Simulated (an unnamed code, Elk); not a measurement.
# Accuracy in the optics of CaP2 (model structure)

Settings are changed, step by step, from a base run on CaP2 (model structure). The structure is a model built here, which may or may not match a known phase. It was built so: All N replaced by P and Sr replaced by Ca in the I4/mmm structure of SrN2. The cell is first relaxed with the unnamed code.

Main program and level: Elk 11.2.3 (patched build); DFT, PBE, all-electron APW+lo, Dirac cores, scalar-relativistic bands, independent-particle optical response without local fields.

Report form: the programs' logs are mostly left out.

### 1. Starting point

It takes space group I4/mmm (No. 139, tetragonal). Conventional cell: a = 4.351 Å, b = 4.351 Å, c = 7.172 Å, α = 90.00°, β = 90.00°, γ = 90.00°. Nearest to Ca lie 10 P at 2.89 to 3.16 Å. Nearest to P lie 1 P at 1.40 Å and 5 Ca at 2.89 to 3.16 Å. All N replaced by P and Sr replaced by Ca in the I4/mmm structure of SrN2. Farther neighbours are not listed.

### 2. Relaxation

The structure was built or cut out here, so it is relaxed before any spectrum is computed.

This step: DFT, PBE, plane-wave PAW, default files, scalar-relativistic, relaxation (unnamed code).

input.yaml

```yaml
crystal:
  lattice:
    - [-2.17572393, 2.17572393, 3.58592911]
    - [2.17572393, -2.17572393, 3.58592911]
    - [2.17572393, 2.17572393, -3.58592911]
  atoms:
    - { symbol: Ca, position: [0.0, 0.0, 0.0] }
    - { symbol: P, position: [0.5976, 0.5976, 0.0] }
    - { symbol: P, position: [0.4024, 0.4024, 0.0] }
kpoints:
  mp_grid: { grid: [7, 7, 7] }
scf:
  occupations: { method: fermi_dirac, width: 0.05 }
hamiltonian:
  xc: pbe
output:
  forces: true
  stress: true
  write_density: true
  write_potential: true
  elf: true
  volumetric_format: npy
relax:
  f_tol: 0.02
  max_steps: 50
  cell: {}
```

Started as:

```sh
$ dft run input.yaml --threads 2 --pin off --max-ram 5120MiB --backend cpu --events-out ev --progress --plain --runs-dir out
```

Elapsed: 15 s, on 2 threads of Arm Neoverse V2, shared host; peak memory 0.35 GiB; 28 s of CPU time.

Relaxation path:

```
step  energy less that of the first step (eV)  largest force component (eV/Å)  pressure (GPa)  volume (Å³)
   1                                   0.0000                         63.5435           66.22        67.90
   2                                 -11.8390                          8.4388           13.46        65.56
   3                                 -12.4706                          4.9271            8.28        64.85
   4                                 -12.8687                          1.5211            3.55        64.14
   5                                 -12.9187                          0.1569            0.42        66.05
   6                                 -12.9313                          0.0125            0.46        65.41
   7                                 -12.9371                          0.0387           -0.17        66.23
   8                                 -12.9381                          0.0075            0.00        65.83
   9                                 -12.9382                          0.0004            0.00        65.82
 10*                                 -12.9400                          0.0018            0.04        65.82
  11                                 -12.9401                          0.0006            0.00        65.86
 12*                                 -12.9401                          0.0006            0.00        65.86
```

Relaxation steps marked * repeat the geometry before them on a plane-wave basis chosen anew for their cell, so energy and pressure can jump there.

Forces are held to the 16 operations that the run works with; a distortion that breaks them can't arise in this run.

```
conventional cell, symmetrised  before  after   change
                         a (Å)   4.351  4.069   -6.5 %
                         b (Å)   4.351  4.069   -6.5 %
                         c (Å)   7.172  7.957  +10.9 %
              volume (Å³/atom)   22.63  21.95   -3.0 %
```

The atoms that moved most (Å, as changes of fractional coordinates times the final cell):

```
atom     dx     dy      dz  length
  P2  0.000  0.000   0.264   0.264
  P3  0.000  0.000  -0.264   0.264
```

The relaxed structure:

```xyz
3
Lattice="-2.0344 2.0344 3.9786 2.0344 -2.0344 3.9786 2.0344 2.0344 -3.9786" Properties=species:S:1:pos:R:3 pbc="T T T"
Ca    0.0000    0.0000    0.0000
P     0.0000    0.0000    5.0188
P     0.0000    0.0000    2.9383
```

The relaxation ends with a largest force component of 5.5e-4 eV/Å and a pressure of 0.00 GPa.

### 3. Ground state

The self-consistent density comes first; it also tells whether there is a gap, which decides the occupations and the need for a Drude term.

This step: DFT, PBE, all-electron APW+lo, Dirac cores, scalar-relativistic bands, ground state (Elk 11.2.3 (patched build)).

elk.in

```
tasks
  0
  120

xctype
  20

nempty
  14

lorbcnd
  .true.

rgkmax
  7.0

swidth
  0.0018375

maxscl
  100

epsengy
  1e-05

sppath
  './'

avec
  -3.8443872137 3.8443872137 7.5184386928
  3.8443872137 -3.8443872137 7.5184386928
  3.8443872137 3.8443872137 -7.5184386928

atoms
  2
  'Ca.in'
  1
  0.0000000000 0.0000000000 0.0000000000   0.000 0.000 0.000
  'P.in'
  2
  0.6307322443 0.6307322443 1.0000000000   0.000 0.000 0.000
  0.3692677557 0.3692677557 1.0000000000   0.000 0.000 0.000

ngridk
  7 7 7

vkloff
  0.0500 0.1500 0.2500
```

Started as:

```sh
$ OMP_NUM_THREADS=2 elk
```

Numbers from this step:

```
total energy           : -1365 Ha
Fermi energy           : 5.975 eV
DOS at the Fermi level : 1.909 states/eV/cell
```

There are states at the Fermi level within the smearing, so the occupations stay smeared and the carriers get a Drude term.

### 4. Independent particles

With the density converged, the vertical transitions are summed over the zone.

This step: DFT, PBE, all-electron APW+lo, Dirac cores, scalar-relativistic bands, independent-particle optical response without local fields (Elk 11.2.3 (patched build)).

Edit elk.in of step 3 so:

```diff
@@ -1,4 +1,10 @@
 tasks
-  0
-  120
+  121
+
+optcomp
+  1 1
+  3 3
+
+intraband
+  .true.
 
@@ -17,9 +23,7 @@
 swidth
-  0.0018375
+  0.0110248
 
-maxscl
-  100
-
-epsengy
-  1e-05
+wplot
+  400 100 0
+  0.0 0.73499
```

Started as:

```sh
$ OMP_NUM_THREADS=2 elk
```

This step gave:

| Item | Value |
| --- | --- |
| centre of weight of the strongest loss peak in the window | 16.03 eV |
| Drude plasma energy, first axis | 3.937 eV |

The Im ε has structure finer than the step of the table below, so its rows give means over 1 eV, whole bins alone (the curve runs from 0.300 to 20.0 eV). Peaks (eV: height): E ∥ x 3.7: 6.62, 6.5: 6.24; E ∥ z 3.4: 11.2, 5.6: 9.08.

Sum at mesh points, not converged in k. The Im ε by photon energy; means over each step:

```
photon energy (eV)  E ∥ x   E ∥ z
                 1   13.8    23.4
                 2   3.96    6.92
                 3   5.03    9.88
                 4   6.37    7.91
                 5   5.20    7.15
                 6   5.61    7.40
                 7   5.75    3.92
                 8   4.51    2.76
                 9   3.17    1.89
                10   1.85    1.39
                11   1.51   0.811
                12   1.22   0.541
                13  0.988   0.336
                14  0.627   0.236
                15  0.386   0.177
                16  0.259   0.139
                17  0.216   0.113
                18  0.160  0.0955
                19  0.120  0.0792
```

### 5. Broadening, 0.5 eV

In Elk the same width broadens the lines, damps the carriers and smears the Fermi surface, so the Drude weight can move with it.

Edit elk.in of step 4 so:

```diff
@@ -23,3 +23,3 @@
 swidth
-  0.0110248
+  0.0183747
```

Started as:

```sh
$ OMP_NUM_THREADS=2 elk
```

Numbers from this step:

```
centre of weight of the strongest loss peak in the window : 16.02 eV
Drude plasma energy, first axis                           : 3.756 eV
```

The runs together, line E ∥ x. Im ε, E ∥ x against photon energy; read off at these points:

```
photon energy (eV)  base run  broadening, 0.5 eV
              0.50      34.0                33.0
              1.00      11.6                11.5
              1.50      6.34                6.51
              2.00      3.40                4.14
              2.50      3.78                4.06
              3.00      4.88                4.87
              3.50      6.52                5.89
              3.70      6.62                6.02
              3.80      6.60                6.04
              4.00      6.47                5.99
              4.50      5.87                5.59
              5.00      5.09                5.09
              5.50      4.88                4.97
              6.00      5.64                5.40
              6.50      6.24                5.72
              7.00      5.77                5.44
              7.50      5.19                4.94
              8.00      4.42                4.33
              8.50      4.05                3.83
              9.00      3.16                3.12
              9.50      2.28                2.39
             10.00      1.81                1.93
             10.50      1.59                1.68
             11.00      1.50                1.55
             11.50      1.43                1.42
             12.00      1.18                1.24
             12.50      1.12                1.13
             13.00     0.990               0.998
             13.50     0.817               0.832
             14.00     0.610               0.659
             14.50     0.500               0.538
             15.00     0.381               0.427
             15.50     0.294               0.344
             16.00     0.255               0.297
             16.50     0.238               0.268
             17.00     0.218               0.243
             17.50     0.187               0.213
             18.00     0.161               0.186
             18.50     0.138               0.163
             19.00     0.120               0.144
             19.50     0.103               0.128
```

The Drude plasma energy along the first axis goes from 3.94 to 3.76 eV and the centre of weight of the strongest loss peak stays at 16.0 eV.

The most distinct maxima of the Im ε, E ∥ x (base run) lie at 3.70 and 6.50 eV, the highest at 3.70 eV. 

### 6. Ground state for the next step

The next step needs wave functions with its own mesh, basis or number of states, so the ground state is restarted with them.

This step: DFT, PBE, all-electron APW+lo, Dirac cores, scalar-relativistic bands, ground state (Elk 11.2.3 (patched build)).

Edit elk.in of step 5 so:

```diff
@@ -1,10 +1,4 @@
 tasks
-  121
-
-optcomp
-  1 1
-  3 3
-
-intraband
-  .true.
+  1
+  120
 
@@ -14,3 +8,3 @@
 nempty
-  14
+  24
 
@@ -23,7 +17,9 @@
 swidth
-  0.0183747
+  0.0018375
 
-wplot
-  400 100 0
-  0.0 0.73499
+maxscl
+  100
+
+epsengy
+  1e-05
```

Started as:

```sh
$ OMP_NUM_THREADS=2 elk
```

### 7. More empty states

How many empty bands does the window need?

This step: DFT, PBE, all-electron APW+lo, Dirac cores, scalar-relativistic bands, independent-particle optical response without local fields (Elk 11.2.3 (patched build)).

Edit elk.in of step 6 so:

```diff
@@ -1,4 +1,10 @@
 tasks
-  1
-  120
+  121
+
+optcomp
+  1 1
+  3 3
+
+intraband
+  .true.
 
@@ -17,9 +23,7 @@
 swidth
-  0.0018375
+  0.0110248
 
-maxscl
-  100
-
-epsengy
-  1e-05
+wplot
+  400 100 0
+  0.0 1.46997
```

Started as:

```sh
$ OMP_NUM_THREADS=2 elk
```

Read-outs, printed or worked out from the files:

```
centre of weight of the strongest loss peak in the window : 16.01 eV
Drude plasma energy, first axis                           : 3.937 eV
```

The runs together, line E ∥ x. Im ε, E ∥ x against photon energy; read off at these points:

```
photon energy (eV)  base run  more empty states
               1.0      11.6               11.6
               2.0      3.40               3.40
               3.0      4.88               4.88
               3.7      6.62               6.62
               4.0      6.47               6.47
               5.0      5.09               5.09
               6.0      5.64               5.64
               6.5      6.24               6.24
               7.0      5.77               5.77
               8.0      4.42               4.42
               9.0      3.16               3.16
              10.0      1.81               1.81
              11.0      1.50               1.50
              12.0      1.18               1.18
              13.0     0.990              0.990
              14.0     0.610              0.610
              15.0     0.381              0.381
              16.0     0.255              0.255
              17.0     0.218              0.218
              18.0     0.161              0.161
              19.0     0.120              0.120
```

The Drude plasma energy along the first axis stays at 3.94 eV and the centre of weight of the strongest loss peak stays at 16.0 eV.

### 8. Runs side by side

Results by setting:

```
no.                    run  Drude plasma energy, first axis (eV)  centre of weight of the strongest loss peak in the window (eV)
  1  independent particles                                 3.937                                                           16.03
  2     broadening, 0.5 eV                                 3.756                                                           16.02
  3      more empty states                                 3.937                                                           16.01
```

### 9. What came out

```
Drude plasma energy, first axis                                       : 3.94 eV
centre of weight of the strongest loss peak in the window, first axis : 16.0 eV
```

In words: The Drude plasma energy along the first axis moves most in “broadening, 0.5 eV” (-5 %). It changes by under 1 % in “more empty states”. Along x the bare Drude plasma energy is 3.9 eV; Re ε first rises through zero at 1.76 eV, far lower, because interband transitions screen the carriers. Im ε is 4.2 there, so the loss peak at that energy is weak. Across the runs of step 8 the Drude plasma energy, first axis runs from 3.76 eV (broadening, 0.5 eV) to 3.94 eV (more empty states). The carriers' damping of 0.3 eV is typed, not computed; at 0.8 eV the carriers give 52 % of Im ε along the first axis; the rest comes from the sum over bands, which at low energy also holds close bands and the noise of the mesh. In the base run the sum runs over mesh points 0.31 Å⁻¹ apart with no interpolation, so peaks are partly noise of the mesh, and the Drude plasma energy, a sum over the Fermi surface, isn't converged. Besides steps told in other documents, this task had 2 runs with a known fault of program or setting; those not told in a step above aren't shown.

[Machine, clock and banner lines and Python warnings are left out of the logs.]

[Logs are printed without paths, hosts, clocks, repeated set-up lines and the standing remarks that a program may print on its own settings, such as how far it seeks lower states.]

[Hosts, paths, dates, database ids (printed as entryN), source tags and the programs' standing remarks are cut or masked in the printed files.]
